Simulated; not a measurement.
# Preparing YPO4 (I4_1/amd) as a host crystal

Aim: the runs on the perfect crystal YPO4 (I4_1/amd) that a defect calculation needs first.

Method: plane-wave PAW DFT, r2SCAN; relaxation of the host's cell and atoms, in the first sound run; inputs show where later runs differ.

## 1. Set-up

The structure is tetragonal, space group I4_1/amd (No. 141). Conventional cell: a = 6.890 Å, b = 6.890 Å, c = 6.024 Å, α = 90.00°, β = 90.00°, γ = 90.00°. Y has 8 O at 2.31 to 2.38 Å nearest. P has 4 O at 1.54 Å nearest. Nearest to O lie 1 P at 1.54 Å and 2 Y at 2.31 to 2.38 Å. Farther neighbours and most contacts between anions are not listed.

## 2. Host cell relaxation

Lattice and positions are set free, within the symmetry that the program keeps.

File cell/input.yaml:

```yaml
crystal:
  lattice:
    - [-3.4449219, 3.4449219, 3.0118727]
    - [3.4449219, -3.4449219, 3.0118727]
    - [3.4449219, 3.4449219, -3.0118727]
  atoms:
    - { symbol: "Y", position: [0.0, 0.0, 0.0] }
    - { symbol: "Y", position: [0.75, 0.25, 0.5] }
    - { symbol: P, position: [0.25, 0.75, 0.5] }
    - { symbol: P, position: [0.5, 0.5, 0.0] }
    - { symbol: O, position: [0.1664078, 0.34105498, 0.82535282] }
    - { symbol: O, position: [0.09105498, 0.76570216, 0.67464718] }
    - { symbol: O, position: [0.09105498, 0.4164078, 0.32535282] }
    - { symbol: O, position: [0.51570216, 0.34105498, 0.17464718] }
    - { symbol: O, position: [0.65894502, 0.48429784, 0.82535282] }
    - { symbol: O, position: [0.5835922, 0.90894502, 0.67464718] }
    - { symbol: O, position: [0.23429784, 0.90894502, 0.32535282] }
    - { symbol: O, position: [0.65894502, 0.8335922, 0.17464718] }
basis:
  ecutwfc: 500
  xc_grid: 2
hamiltonian:
  xc: r2scan
kpoints:
  mp_grid: { grid: [6, 6, 6] }
scf:
  occupations: { method: fixed }
  max_iter: 100
relax:
  f_tol: 0.005
  max_steps: 60
  cell: {}
output:
  forces: true
  stress: true
checkpoint:
  write: "../cell.run"
  compress: false
  write_wavefunctions: false
  write_every: 100000
```

Command:

```sh
dft run input.yaml --threads 4 --pin off --max-ram 7536MiB --backend cpu --events-out ev --progress --plain --runs-dir out
```

Numbers of over 12 decimals in the logs are rounded to 6 here.

Log:

```text
[... repeated set-up lines and file paths are left out, and long positions are rounded to six places ...]
Engine: dft, x86_64-unknown-linux-gnu
Pseudopotentials: kind: paw
Pseudopotential: Y, paw, valence charge 11, recommended cutoff 500 eV (meta_gga), Y.paw
Pseudopotential: P, paw, valence charge 5, recommended cutoff 500 eV (meta_gga), P.paw
Pseudopotential: O, paw, valence charge 6, recommended cutoff 500 eV (meta_gga), O.paw
Functional definition: r2SCAN
  parameter k0 = 0.174
  parameter k1 = 0.065
  parameter a1 = 4.9479
  exchange = r2scan_x(k0 = k0, k1 = k1, a1 = a1)
  correlation = r2scan_c
Crystal: 12 atoms, lattice volume = 142.973 Å³
Basis set: ecut = 500 eV, 3683 PW (Γ), exchange–correlation on 90×90×90 points (8 copies of the dense FFT grid, shifted against one another)
Bands: 52, of which v1, the nominal top of the filled ones, is band 40 counted from 1 (39 counted from 0)
Symmetry: 16 space group operations
Space group: I41/amd (ITA 141), of the structure as read, at distance tolerance 5.2e-5 Å
k-points: 30 of 216
Non-local potential: Y, projectors of the file, l = 0: 3, l = 1: 2, l = 2: 2, l = 3: 1
Non-local potential: P, projectors of the file, l = 0: 2, l = 1: 2, l = 2: 2
Non-local potential: O, projectors of the file, l = 0: 2, l = 1: 2, l = 2: 1
PAW form: soft (Blöchl's): semilocal exchange-correlation on the pseudo side does not see the compensation charge
PAW frozen core: Y, regenerated for the run's functional (the file was generated under x = pbe(κ = 0.804, μ = 0.219515), c = pbe(β = 0.066725))
PAW frozen core: P, regenerated for the run's functional (the file was generated under x = pbe(κ = 0.804, μ = 0.219515), c = pbe(β = 0.066725))
PAW frozen core: O, regenerated for the run's functional (the file was generated under x = pbe(κ = 0.804, μ = 0.219515), c = pbe(β = 0.066725))
PAW one-centre angular grid: Y, 590 points (default); XC on 160 Gauss nodes
PAW one-centre angular grid: P, 302 points (default); XC on 160 Gauss nodes
PAW one-centre angular grid: O, 302 points (default); XC on 160 Gauss nodes
Initial density: superposition of atomic densities (neutral atoms: chi_scale 0, normalization atom), corrected by the library's trained network
Initial wavefunctions: pseudopotential atomic-orbital guess
Functional: x = r2scan, c = r2scan; τ floored in thin density (d = 2e-4 eV/Å³)
SCF iter   1: F=—  HF=-13805.022853 eV  |F-HF|=—  |Δ(HF+E_count)|=         —  Δρ=9.31e-3  dr2=1.30e-1  dr2_τ=1.06e0  ethr=1.77e-3  ⟨swp⟩=5.1  Hψ=6445  notcnv=0  defer=257
preconditioner: auto → Resta (q_TF=auto, 2.477 Å⁻¹)  ε∞=3.3  [insulator: Δε(μ)=6.818 eV  Ē_g=17.936 eV  n_scr=42 (ndim 8)  ℏωp=27.1 eV  f_vac=0.037  ε∞_Penn≈3.3]
SCF iter   2: F=—  HF=-13805.298585 eV  |F-HF|=—  |Δ(HF+E_count)|=   2.76e-1  Δρ=5.30e-3  dr2=2.65e-2  dr2_τ=3.11e-3  ethr=1.62e-4  ⟨swp⟩=2.9  Hψ=3041  notcnv=0  defer=299
SCF iter   3: F=—  HF=-13805.293887 eV  |F-HF|=—  |Δ(HF+E_count)|=   4.70e-3  Δρ=1.28e-3  dr2=1.76e-3  dr2_τ=3.19e-4  ethr=3.31e-5  ⟨swp⟩=3.9  Hψ=2670  notcnv=0  defer=210
automatic band count: iteration 3 solves 49 bands in place of 52: the levels show a gap, and the empty bands left out lie too high to hold charge; the band table lists the bands solved (type scf.n_extra_bands for more)
SCF iter   4: F=—  HF=-13805.293839 eV  |F-HF|=—  |Δ(HF+E_count)|=   4.87e-5  Δρ=2.43e-4  dr2=5.77e-5  dr2_τ=1.16e-5  ethr=2.20e-6  ⟨swp⟩=2.8  Hψ=2442  notcnv=0  defer=210
SCF iter   5: F=—  HF=-13805.294008 eV  |F-HF|=—  |Δ(HF+E_count)|=   1.70e-4  Δρ=4.99e-5  dr2=3.74e-6  dr2_τ=3.42e-7  ethr=7.22e-8  ⟨swp⟩=2.1  Hψ=2568  notcnv=0  defer=209
SCF iter   6: F=—  HF=-13805.294009 eV  |F-HF|=—  |Δ(HF+E_count)|=   6.45e-7  Δρ=1.56e-5  dr2=3.72e-7  dr2_τ=2.19e-8  ethr=4.67e-9  ⟨swp⟩=2.0  Hψ=2357  notcnv=0  defer=209
SCF iter   7: F=-13805.294009 eV  HF=-13805.294009 eV  |F-HF|=8.48e-10  |Δ(HF+E_count)|=   1.07e-8  Δρ=2.03e-6  dr2=6.25e-9  dr2_τ=1.06e-9  ethr=1.25e-10  ⟨swp⟩=5.0  Hψ=5590  notcnv=0
SCF 1 converged in 7 iterations: F = -13805.294009 eV  dr2 = 6.25e-9
  greatest PAW one-centre occupation: 0.996 electrons in one spin orbital (limit 2), on the Y atom at site 1 (counted from 0), in its partial waves of l = 0
relax step   1: F+E_penalty+E_count = -13805.29400898 eV  Δ(F+E_penalty+E_count) = +0.000e0 eV  max|allowed force component| = 1.170e-1 eV/Å  Δτ_max = 0.0000 Å  P = +1.013 GPa  Ω = 142.973 Å³  (7 SCF iters, dr2 threshold 1.00e-7 eV, accepted)
[... the SCF cycles and remarks between the steps are left out from here to the last step ...]
relax step   2: F+E_penalty+E_count = -13805.29577491 eV  Δ(F+E_penalty+E_count) = -1.766e-3 eV  max|allowed force component| = 7.322e-2 eV/Å  Δτ_max = 0.0009 Å  P = +0.340 GPa  Ω = 143.505 Å³  energy of the carried Pulay correction = -3.227e-4 eV  (4 SCF iters, dr2 threshold 1.20e-6 eV, accepted)
relax step   3: F+E_penalty+E_count = -13805.29643064 eV  Δ(F+E_penalty+E_count) = -6.557e-4 eV  max|allowed force component| = 1.081e-2 eV/Å  Δτ_max = 0.0020 Å  P = +0.030 GPa  Ω = 143.563 Å³  energy of the carried Pulay correction = -3.578e-4 eV  (4 SCF iters, dr2 threshold 3.35e-7 eV, accepted)
relax step   4: F+E_penalty+E_count = -13805.29644777 eV  Δ(F+E_penalty+E_count) = -1.713e-5 eV  max|allowed force component| = 4.262e-3 eV/Å  Δτ_max = 0.0003 Å  P = -0.004 GPa  Ω = 143.605 Å³  energy of the carried Pulay correction = -3.829e-4 eV  (4 SCF iters, dr2 threshold 5.64e-8 eV, accepted)
Initial wavefunctions: pseudopotential atomic-orbital guess (no wavefunctions were taken with the density)
iter 1 solved again at ethr=6.98e-8 eV; its pass at ethr=3.10e-3 eV (dr2=5.59e-5 eV) is discarded
SCF iter   1: F=—  HF=-13805.296616 eV  |F-HF|=—  |Δ(HF+E_count)|=         —  Δρ=8.46e-5  dr2=2.33e-7  dr2_τ=1.82e-7  ethr=6.98e-8  ⟨swp⟩=4.0  Hψ=10643  notcnv=0  defer=299
SCF iter   2: F=—  HF=-13805.296817 eV  |F-HF|=—  |Δ(HF+E_count)|=   2.01e-4  Δρ=4.26e-5  dr2=6.06e-8  dr2_τ=1.49e-6  ethr=2.91e-10  ⟨swp⟩=2.8  Hψ=2729  notcnv=0  defer=297
SCF iter   3: F=—  HF=-13805.296825 eV  |F-HF|=—  |Δ(HF+E_count)|=   7.71e-6  Δρ=2.15e-6  dr2=2.39e-9  dr2_τ=2.79e-9  ethr=7.58e-11  ⟨swp⟩=2.0  Hψ=2550  notcnv=0  defer=297
SCF iter   4: F=—  HF=-13805.296825 eV  |F-HF|=—  |Δ(HF+E_count)|=   1.05e-8  Δρ=5.93e-7  dr2=2.72e-10  dr2_τ=1.95e-10  ethr=2.98e-12  ⟨swp⟩=2.1  Hψ=2339  notcnv=0  defer=297
SCF iter   5: F=-13805.296825 eV  HF=-13805.296825 eV  |F-HF|=2.73e-11  |Δ(HF+E_count)|=  8.93e-10  Δρ=2.18e-7  dr2=6.98e-11  dr2_τ=1.74e-11  ethr=1.00e-12  ⟨swp⟩=5.0  Hψ=5630  notcnv=0
SCF 5 converged in 5 iterations: F = -13805.296825 eV  dr2 = 6.98e-11
relax step   5: F+E_penalty+E_count = -13805.29682461 eV  Δ(F+E_penalty+E_count) = -3.768e-4 eV  max|allowed force component| = 4.269e-3 eV/Å  Δτ_max = 0.0000 Å  P = -0.007 GPa  Ω = 143.605 Å³  stress off target by 3.70e-2 GPa  SCF on the basis re-selected at this cell (its energy is not comparable with the rows above)  (5 SCF iters)
basis re-selected at this cell: Δ(F+E_penalty+E_count) = -3.768e-4 eV, ΔP = -0.003 GPa vs the last step (what re-selecting the basis moved, of the pressure what is left beyond the Pulay correction that the steps carried, after the strain that the cell walked [...]
SCF converged after 5 iterations
Free energy (F): -13805.296825 eV
Harris-Foulkes:  -13805.296825 eV  (|F-HF|=2.73e-11)
Internal energy: -13805.296825 eV  (E = F + TS)
E sigma→0 (E₀):  -13805.296825 eV
Fermi energy:    6.321348 eV
--- Per-component energies (eV) ---
  E_band       = -360.473051
  E_kinetic    = 2200.787316
  E_local      = -4265.981917  (includes V_loc(G=0)·N_el)
  E_nonlocal   = 536.824979
  E_hartree    = 1468.138796
  E_xc         = -1052.546612
  E_vxc        = -1440.124426  (∫ρ·V_xc dr)
  E_paw        = -8118.546156  (= ΣΔE_a)
  E_vpaw       = -415.651411  (= ΣTr[D̂ρ^β])
  E_aug_tail   = 0.008137  (compensation charges beyond the density's cutoff)
  E_vtau       = 87.386307  (kinetic-family band-sum trace: ∫τ·v_τ [+ j·A + Jᵃ·Aᵃ] dr)
  E_ewald      = -4573.236248
  E_core_change = -0.745119  (= ΣΔE_core)
  E_smearing   = -0.000000  (= −TS)
  E_closure    = -0.000000  (closes the sum)
  Σ components = -13805.296825   (vs F -13805.296825, Δ=0.00e0)
--- Forces (eV/Å), atoms counted from 1 ---
  atom   1  Y     -0.00000000     0.00000000     0.00000000
  atom   2  Y      0.00000000     0.00000000     0.00000000
  atom   3  P      0.00000000     0.00000000     0.00000000
  atom   4  P      0.00000000     0.00000000     0.00000000
  atom   5  O      0.00000000     0.00264965    -0.00426869
  atom   6  O     -0.00264965     0.00000000    -0.00426869
  atom   7  O      0.00264965    -0.00000000    -0.00426869
  atom   8  O      0.00000000    -0.00264965    -0.00426869
  atom   9  O      0.00264965     0.00000000     0.00426869
  atom  10  O      0.00000000    -0.00264965     0.00426869
  atom  11  O      0.00000000     0.00264965     0.00426869
  atom  12  O     -0.00264965     0.00000000     0.00426869
  max |Σ_I F_I| component: 1.30e-17 eV/Å
--- Stress (GPa, compression-positive) ---
       -0.029003      -0.000000      -0.000000
       -0.000000      -0.029003      -0.000000
       -0.000000      -0.000000       0.036959
  P = ⅓ Tr σ = -0.0070 GPa (-0.070 kbar)
--- Relaxed structure (4 steps of the walk, 4 accepted, 1 SCFs on fresh bases) ---
  F+E_penalty+E_count = -13805.29682461 eV   max|allowed force component| = 4.269e-3 eV/Å   (the final SCF, on the basis selected at the relaxed cell)
  cell:  # Å, volume = 143.6049 Å³
    - [-3.452220, 3.452220, 3.012398]
    - [3.452220, -3.452220, 3.012398]
    - [3.452220, 3.452220, -3.012398]
  atoms:
    - { symbol: Y, position: [0, 0, 0] }
    - { symbol: Y, position: [0.75, 0.25, 0.5] }
    - { symbol: P, position: [0.25, 0.75, 0.5] }
    - { symbol: P, position: [0.500000, 0.500000, 0] }
    - { symbol: O, position: [0.166058, 0.340706, 0.825353] }
    - { symbol: O, position: [0.090706, 0.765353, 0.674647] }
    - { symbol: O, position: [0.090706, 0.416058, 0.325353] }
    - { symbol: O, position: [0.515353, 0.340706, 0.174647] }
    - { symbol: O, position: [0.659294, 0.484647, 0.825353] }
    - { symbol: O, position: [0.583942, 0.909294, 0.674647] }
    - { symbol: O, position: [0.234647, 0.909294, 0.325353] }
    - { symbol: O, position: [0.659294, 0.833942, 0.174647] }
```

Wall time 15 s (4 threads of Intel Xeon Platinum 8488C (Sapphire Rapids), shared host); peak memory 0.85 GiB; 58 s of CPU time.

The steps of the relaxation:

| step | energy less that of the first step (eV) | largest force component (eV/Å) | pressure (GPa) | volume (Å³) |
| --- | --- | --- | --- | --- |
| 1 | 0.0000 | 0.1170 | 1.01 | 142.97 |
| 2 | -0.0018 | 0.0732 | 0.34 | 143.51 |
| 3 | -0.0024 | 0.0108 | 0.03 | 143.56 |
| 4 | -0.0024 | 0.0043 | 0.00 | 143.60 |
| 5* | -0.0028 | 0.0043 | -0.01 | 143.60 |

Relaxation steps marked * repeat the geometry before them on a plane-wave basis chosen anew for their cell, so energy and pressure can jump there.

Forces are held to the 16 operations that the run works with; a distortion that breaks them can't arise in this run.

| conventional cell, symmetrised | before | after | change |
| --- | --- | --- | --- |
| a (Å) | 6.890 | 6.904 | +0.2 % |
| b (Å) | 6.890 | 6.904 | +0.2 % |
| c (Å) | 6.024 | 6.025 | +0.0 % |
| volume (Å³/atom) | 11.91 | 11.97 | +0.4 % |

The relaxed structure:

```
Y P O
1.0
    -3.45222    3.45222    3.01240
     3.45222   -3.45222    3.01240
     3.45222    3.45222   -3.01240
Y P O
2 2 8
Direct
  0.00000 0.00000 0.00000
  0.75000 0.25000 0.50000
  0.25000 0.75000 0.50000
  0.50000 0.50000 0.00000
  0.16606 0.34071 0.82535
  0.09071 0.76535 0.67465
  0.09071 0.41606 0.32535
  0.51535 0.34071 0.17465
  0.65929 0.48465 0.82535
  0.58394 0.90929 0.67465
  0.23465 0.90929 0.32535
  0.65929 0.83394 0.17465
```

Numbers from this step:

* pressure: -0.007016 GPa

The relaxation ends with a largest force component of 0.0043 eV/Å and a pressure of -0.01 GPa.

## 3. Primitive cell on a dense mesh

A dense mesh gives the host's converged energy, against which the supercell's sampling is tested.

This step: plane-wave PAW DFT, r2SCAN; single point of the host's primitive cell on a dense mesh.

File dense/input.yaml:

```yaml
crystal:
  lattice:
    - [-3.4522199206, 3.4522199206, 3.0123975958]
    - [3.4522199206, -3.4522199206, 3.0123975958]
    - [3.4522199206, 3.4522199206, -3.0123975958]
  atoms:
    - { symbol: "Y", position: [0.0, 0.0, 0.0] }
    - { symbol: "Y", position: [0.75, 0.25, 0.5] }
    - { symbol: P, position: [0.25, 0.75, 0.5] }
    - { symbol: P, position: [0.5, 0.5, 0.0] }
    - { symbol: O, position: [0.1660583587, 0.3407058464, 0.8253525122] }
    - { symbol: O, position: [0.0907058464, 0.7653533342, 0.6746474878] }
    - { symbol: O, position: [0.0907058464, 0.4160583587, 0.3253525122] }
    - { symbol: O, position: [0.5153533342, 0.3407058464, 0.1746474878] }
    - { symbol: O, position: [0.6592941536, 0.4846466658, 0.8253525122] }
    - { symbol: O, position: [0.5839416413, 0.9092941536, 0.6746474878] }
    - { symbol: O, position: [0.2346466658, 0.9092941536, 0.3253525122] }
    - { symbol: O, position: [0.6592941536, 0.8339416413, 0.1746474878] }
basis:
  ecutwfc: 500
  xc_grid: 2
hamiltonian:
  xc: r2scan
kpoints:
  mp_grid: { grid: [6, 6, 6] }
scf:
  occupations: { method: fermi_dirac, width: 0.01 }
  max_iter: 80
```

Log:

```text
[...]
Crystal: 12 atoms, lattice volume = 143.605 Å³
Basis set: ecut = 500 eV, 3699 PW (Γ), exchange–correlation on 90×90×90 points (8 copies of the dense FFT grid, shifted against one another)
Bands: 52, of which v1, the nominal top of the filled ones, is band 40 counted from 1 (39 counted from 0)
Symmetry: 16 space group operations
[...]
k-points: 30 of 216
[...]
SCF iter   1: F=—  HF=-13805.028212 eV  |F-HF|=—  |Δ(HF+E_count)|=         —  Δρ=9.36e-3  dr2=1.32e-1  dr2_τ=1.05e0  ethr=1.77e-3  ⟨swp⟩=7.7  Hψ=7507  notcnv=0  defer=19
[...]
SCF iter   7: F=-13805.296825 eV  HF=-13805.296825 eV  |F-HF|=1.03e-8  |Δ(HF+E_count)|=   2.91e-8  Δρ=4.76e-6  dr2=3.35e-8  dr2_τ=8.21e-10  ethr=1.80e-10  ⟨swp⟩=3.0  Hψ=3272  notcnv=0
SCF 1 converged in 7 iterations: F = -13805.296825 eV  dr2 = 3.35e-8
[...]
SCF converged after 7 iterations
Free energy (F): -13805.296825 eV
[...]
Internal energy: -13805.296825 eV  (E = F + TS)
E sigma→0 (E₀):  -13805.296825 eV
Fermi energy:    9.609426 eV
[...]
```

Elapsed: 3.4 s, on 4 threads; peak memory 0.82 GiB.

In the SCF lines HF is the Harris–Foulkes energy and dr2 the Hartree energy of the density residual, in eV; the loop may stop once dr2 is under the threshold and the program's other checks hold. Hψ counts applications of the Hamiltonian.

## 4. Self-consistent run

This step: plane-wave PAW DFT, r2SCAN; single point of the defect-free supercell, a test of its k-points.

System of this step: YPO4 (I4_1/amd). The cell holds 48 atoms: 8 Y, 8 P and 32 O. Its edges and angles: a = 9.163 Å, b = 9.163 Å, c = 9.764 Å, α = 57.8°, β = 57.8°, γ = 64.4°.

File pristine.sampling/input.yaml:

```yaml
crystal:
  lattice:
    - [0.0, 6.9044398412, 6.0247951915]
    - [6.9044398412, 0.0, 6.0247951915]
    - [6.9044398412, 6.9044398412, 0.0]
  atoms:
    - { symbol: "Y", position: [0.0, 0.0, 0.0] }
    - { symbol: "Y", position: [0.25, 0.25, 0.25] }
    - { symbol: "Y", position: [0.5, 0.5, 0.5] }
    - { symbol: "Y", position: [0.75, 0.75, 0.75] }
    - { symbol: "Y", position: [0.125, 0.625, 0.875] }
    - { symbol: "Y", position: [0.375, 0.875, 0.125] }
    - { symbol: "Y", position: [0.625, 0.125, 0.375] }
    - { symbol: "Y", position: [0.875, 0.375, 0.625] }
    - { symbol: P, position: [0.125, 0.625, 0.375] }
    - { symbol: P, position: [0.375, 0.875, 0.625] }
    - { symbol: P, position: [0.625, 0.125, 0.875] }
    - { symbol: P, position: [0.875, 0.375, 0.125] }
    - { symbol: P, position: [0.0, 0.0, 0.5] }
    - { symbol: P, position: [0.25, 0.25, 0.75] }
    - { symbol: P, position: [0.5, 0.5, 0.0] }
    - { symbol: P, position: [0.75, 0.75, 0.25] }
    - { symbol: O, position: [0.0830291793, 0.2576766671, 0.7423233329] }
    - { symbol: O, position: [0.3330291793, 0.5076766671, 0.9923233329] }
    - { symbol: O, position: [0.5830291793, 0.7576766671, 0.2423233329] }
    - { symbol: O, position: [0.8330291793, 0.0076766671, 0.4923233329] }
    - { symbol: O, position: [0.2080291793, 0.8826766671, 0.7919708207] }
    - { symbol: O, position: [0.4580291793, 0.1326766671, 0.0419708207] }
    - { symbol: O, position: [0.7080291793, 0.3826766671, 0.2919708207] }
    - { symbol: O, position: [0.9580291793, 0.6326766671, 0.5419708207] }
    - { symbol: O, position: [0.1326766671, 0.4580291793, 0.3673233329] }
    - { symbol: O, position: [0.3826766671, 0.7080291793, 0.6173233329] }
    - { symbol: O, position: [0.6326766671, 0.9580291793, 0.8673233329] }
    - { symbol: O, position: [0.8826766671, 0.2080291793, 0.1173233329] }
    - { symbol: O, position: [0.0076766671, 0.8330291793, 0.6669708207] }
    - { symbol: O, position: [0.2576766671, 0.0830291793, 0.9169708207] }
    - { symbol: O, position: [0.5076766671, 0.3330291793, 0.1669708207] }
    - { symbol: O, position: [0.7576766671, 0.5830291793, 0.4169708207] }
    - { symbol: O, position: [0.1669708207, 0.9923233329, 0.3330291793] }
    - { symbol: O, position: [0.4169708207, 0.2423233329, 0.5830291793] }
    - { symbol: O, position: [0.6669708207, 0.4923233329, 0.8330291793] }
    - { symbol: O, position: [0.9169708207, 0.7423233329, 0.0830291793] }
    - { symbol: O, position: [0.0419708207, 0.3673233329, 0.1326766671] }
    - { symbol: O, position: [0.2919708207, 0.6173233329, 0.3826766671] }
    - { symbol: O, position: [0.5419708207, 0.8673233329, 0.6326766671] }
    - { symbol: O, position: [0.7919708207, 0.1173233329, 0.8826766671] }
    - { symbol: O, position: [0.1173233329, 0.7919708207, 0.2080291793] }
    - { symbol: O, position: [0.3673233329, 0.0419708207, 0.4580291793] }
    - { symbol: O, position: [0.6173233329, 0.2919708207, 0.7080291793] }
    - { symbol: O, position: [0.8673233329, 0.5419708207, 0.9580291793] }
    - { symbol: O, position: [0.2423233329, 0.4169708207, 0.7576766671] }
    - { symbol: O, position: [0.4923233329, 0.6669708207, 0.0076766671] }
    - { symbol: O, position: [0.7423233329, 0.9169708207, 0.2576766671] }
    - { symbol: O, position: [0.9923233329, 0.1669708207, 0.5076766671] }
basis:
  ecutwfc: 500
  xc_grid: 2
hamiltonian:
  xc: r2scan
kpoints:
  mp_grid: { grid: [1, 1, 1] }
scf:
  occupations: { method: fermi_dirac, width: 0.01 }
  max_iter: 80
```

Log:

```text
[...]
Crystal: 48 atoms, lattice volume = 574.420 Å³
Basis set: ecut = 500 eV, 14653 PW (Γ), exchange–correlation on 144×144×144 points (8 copies of the dense FFT grid, shifted against one another)
Bands: 208, of which v1, the nominal top of the filled ones, is band 160 counted from 1 (159 counted from 0)
Symmetry: 64 space group operations
[...]
k-points: 1
[...]
SCF iter   1: F=—  HF=-55220.294028 eV  |F-HF|=—  |Δ(HF+E_count)|=         —  Δρ=9.00e-3  dr2=4.79e-1  dr2_τ=4.16e0  ethr=1.77e-3  ⟨swp⟩=7.0  Hψ=947  notcnv=0  defer=17
[...]
SCF iter   7: F=-55221.380718 eV  HF=-55221.380718 eV  |F-HF|=8.08e-9  |Δ(HF+E_count)|=   2.50e-7  Δρ=2.67e-6  dr2=4.54e-8  dr2_τ=3.57e-9  ethr=1.80e-10  ⟨swp⟩=3.0  Hψ=446  notcnv=0
SCF 1 converged in 7 iterations: F = -55221.380718 eV  dr2 = 4.54e-8
[...]
SCF converged after 7 iterations
Free energy (F): -55221.380718 eV
[...]
Internal energy: -55221.380718 eV  (E = F + TS)
E sigma→0 (E₀):  -55221.380718 eV
Fermi energy:    9.699186 eV
[...]
```

Elapsed: 2.8 s, on 4 threads; peak memory 1 GiB; 9.7 s of CPU time.

This step gave:

| Item | Value |
| --- | --- |
| energy over dense mesh | -0.004030 eV/atom |

(Part 1 of 3 ends here.)

[Logs are printed without paths, hosts, clocks, repeated set-up lines and the standing remarks that a program may print on its own settings, such as how far it seeks lower states.]

[Hosts, paths, dates, database ids (printed as entryN), source tags and the programs' standing remarks are cut or masked in the printed files.]

[Runs of the host that timed out are not shown.]

[For some hosts the program warned that the k-mesh of the response run may be too coarse for force constants and the static dielectric constant; such warnings are not always shown.]
